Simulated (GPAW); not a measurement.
# Energy-loss spectra of PbI2 at finite momentum

What would EELS show for PbI2 at finite q?

Main program and level: GPAW 26.7.0; DFT, PBE, plane-wave PAW (GPAW data sets), scalar-relativistic, RPA, finite momentum transfer.

## (1) Starting point

Symmetry: P-3m1, No. 164, trigonal system. The conventional cell has a = 4.555 Å, b = 4.555 Å, c = 6.977 Å, α = 90.00°, β = 90.00°, γ = 120.00°. Nearest to Pb lie 6 I at 3.21 Å. Nearest to I lie 3 Pb at 3.21 Å. Farther neighbours and most contacts between anions are not listed.

As a file:

```
Pb I
1.0
     4.55500    0.00000    0.00000
    -2.27750    3.94475    0.00000
     0.00000    0.00000    6.97700
Pb I
1 2
Direct
  0.00000 0.00000 0.00000
  0.66667 0.33333 0.73500
  0.33333 0.66667 0.26500
```

## (2) Loss at finite momentum

At finite momentum transfer the loss function −Im 1/ε shows plasmons and single-particle transitions.

Input file eels.py:

```python
import numpy as np
from gpaw.response.df import DielectricFunction

df = DielectricFunction('full.gpw', frequencies={'type': 'nonlinear', 'domega0': 0.03, 'omega2': 8},
                        ecut=50,
                        eta=0.15,
                        nbands=103,
                        txt='df.txt')
for i, q_c in enumerate([[0.1111111111, 0.0000000000, 0.0000000000], [0.2222222222, 0.0000000000, 0.0000000000], [0.3333333333, 0.0000000000, 0.0000000000], [0.4444444444, 0.0000000000, 0.0000000000]]):
    df.get_eels_spectrum(xc='RPA', q_c=np.array(q_c), filename=f'eels_{i}.csv')
```

Started as:

```console
OMP_NUM_THREADS=1 python eels.py
```

Numbers of over 12 decimals in the logs are rounded to 6 here.

The log of the run:

```text
Using integrator: PointIntegrator
NonLinearFrequencyDescriptor(from 0.000 to 59.990 eV, 488 points)
Nonperiodic BCs:  [False False False]
Using integrator: PointIntegrator
NonLinearFrequencyDescriptor(from 0.000 to 59.990 eV, 488 points)
Nonperiodic BCs:  [False False False]

Calculating chi0 body with:
    Ground state adapter containing:
    Number of spins: 1
    Number of kpoints: 405
    Number of irreducible kpoints: 50
    Number of completely occupied states: 14
    Number of partially occupied states: 14

    Linear response parametrization:
    q_c: [0.1111111111, 0.0, 0.0]
    Number of frequency points: 488
    Planewave cutoff: 50.0
    Number of bands: 103
    Number of planewaves: 105
    Broadening (eta): 0.15

Integrating chi0 body.

Symmetries of q_c:
    Direct symmetries (Uq -> q): 2
    Indirect symmetries (TUq -> q): 0
In total 2 allowed symmetries.

225 groups of equivalent kpoints. 44.444444% reduction.

Integral kind: spectral function
```

It took 7.3 min on 1 thread of Arm Neoverse V1, shared host; peak memory 0.52 GiB.

This step gave:

```
centre of weight of the strongest loss peak in the window : 14.68 eV
```

The loss function −Im 1/ε(q,E) has structure finer than the step of the table below, so its rows give means over 1 eV, whole bins alone (the curve runs from 0 to 36 eV). Peaks (eV: height): q = 0.18 Å⁻¹ 6.8: 0.738, 14.1: 1.65, 21.0: 1.64; q = 0.35 Å⁻¹ 6.8: 0.682, 14.2: 1.40, 21.0: 1.56; q = 0.53 Å⁻¹ 6.9: 0.703, 16.9: 1.10, 21.0: 1.49; q = 0.71 Å⁻¹ 7.0: 0.676, 21.1: 1.42.

The momentum lies along (0.87, 0.50, 0.00). Loss function −Im 1/ε(q,E) against energy loss; means over each step:

| energy loss (eV) | q = 0.18 Å⁻¹ | q = 0.35 Å⁻¹ | q = 0.53 Å⁻¹ | q = 0.71 Å⁻¹ |
| --- | --- | --- | --- | --- |
| 1 | 0.00217 | 0.00199 | 0.00182 | 0.00166 |
| 2 | 0.00540 | 0.00486 | 0.00437 | 0.00399 |
| 3 | 0.0192 | 0.0154 | 0.0147 | 0.0148 |
| 4 | 0.0594 | 0.0457 | 0.0433 | 0.0448 |
| 5 | 0.121 | 0.108 | 0.0897 | 0.0922 |
| 6 | 0.320 | 0.307 | 0.258 | 0.215 |
| 7 | 0.563 | 0.586 | 0.596 | 0.541 |
| 8 | 0.374 | 0.358 | 0.330 | 0.321 |
| 9 | 0.477 | 0.412 | 0.351 | 0.289 |
| 10 | 0.596 | 0.533 | 0.453 | 0.379 |
| 11 | 0.625 | 0.573 | 0.516 | 0.430 |
| 12 | 0.617 | 0.586 | 0.522 | 0.469 |
| 13 | 1.11 | 0.958 | 0.785 | 0.630 |
| 14 | 1.57 | 1.32 | 1.01 | 0.726 |
| 15 | 1.30 | 1.24 | 1.04 | 0.809 |
| 16 | 0.937 | 1.01 | 1.05 | 0.916 |
| 17 | 1.03 | 1.05 | 1.04 | 0.945 |
| 18 | 0.878 | 0.887 | 0.934 | 0.977 |
| 19 | 0.780 | 0.809 | 0.884 | 0.952 |
| 20 | 0.889 | 0.928 | 0.960 | 0.985 |
| 21 | 1.34 | 1.36 | 1.35 | 1.32 |
| 22 | 0.795 | 0.892 | 1.02 | 1.13 |
| 23 | 0.658 | 0.656 | 0.675 | 0.739 |
| 24 | 0.528 | 0.527 | 0.536 | 0.580 |
| 25 | 0.455 | 0.438 | 0.448 | 0.487 |
| 26 | 0.420 | 0.413 | 0.418 | 0.438 |
| 27 | 0.367 | 0.375 | 0.387 | 0.398 |
| 28 | 0.328 | 0.326 | 0.325 | 0.333 |
| 29 | 0.263 | 0.257 | 0.256 | 0.265 |
| 30 | 0.208 | 0.211 | 0.216 | 0.230 |
| 31 | 0.177 | 0.184 | 0.191 | 0.203 |
| 32 | 0.166 | 0.174 | 0.179 | 0.185 |
| 33 | 0.165 | 0.172 | 0.178 | 0.187 |
| 34 | 0.153 | 0.157 | 0.163 | 0.171 |
| 35 | 0.135 | 0.140 | 0.148 | 0.154 |

## (3) Results

```
centre of weight of the strongest loss peak in the window (loss at finite momentum, q = 0.18 per Å) : 14.7 eV
```

**Reading.** At q = 0.18 Å⁻¹ the loss function has distinct maxima near 6.8 eV, 14.1 eV, 17.0 eV and 21.0 eV. Heights and fine structure depend on the k-mesh and the broadening typed. Spin-orbit coupling is left out although heavy atoms are present. The window ends at 36 eV, and stronger loss can lie above it. Excitons are missing, and the PBE gap sets the onset of loss too low as a rule.

[Machine, clock and banner lines and Python warnings are left out of the logs.]

[Logs are printed without paths, hosts, clocks, repeated set-up lines and the standing remarks that a program may print on its own settings, such as how far it seeks lower states.]

[Hosts, paths, dates, database ids (printed as entryN), source tags and the programs' standing remarks are cut or masked in the printed files.]
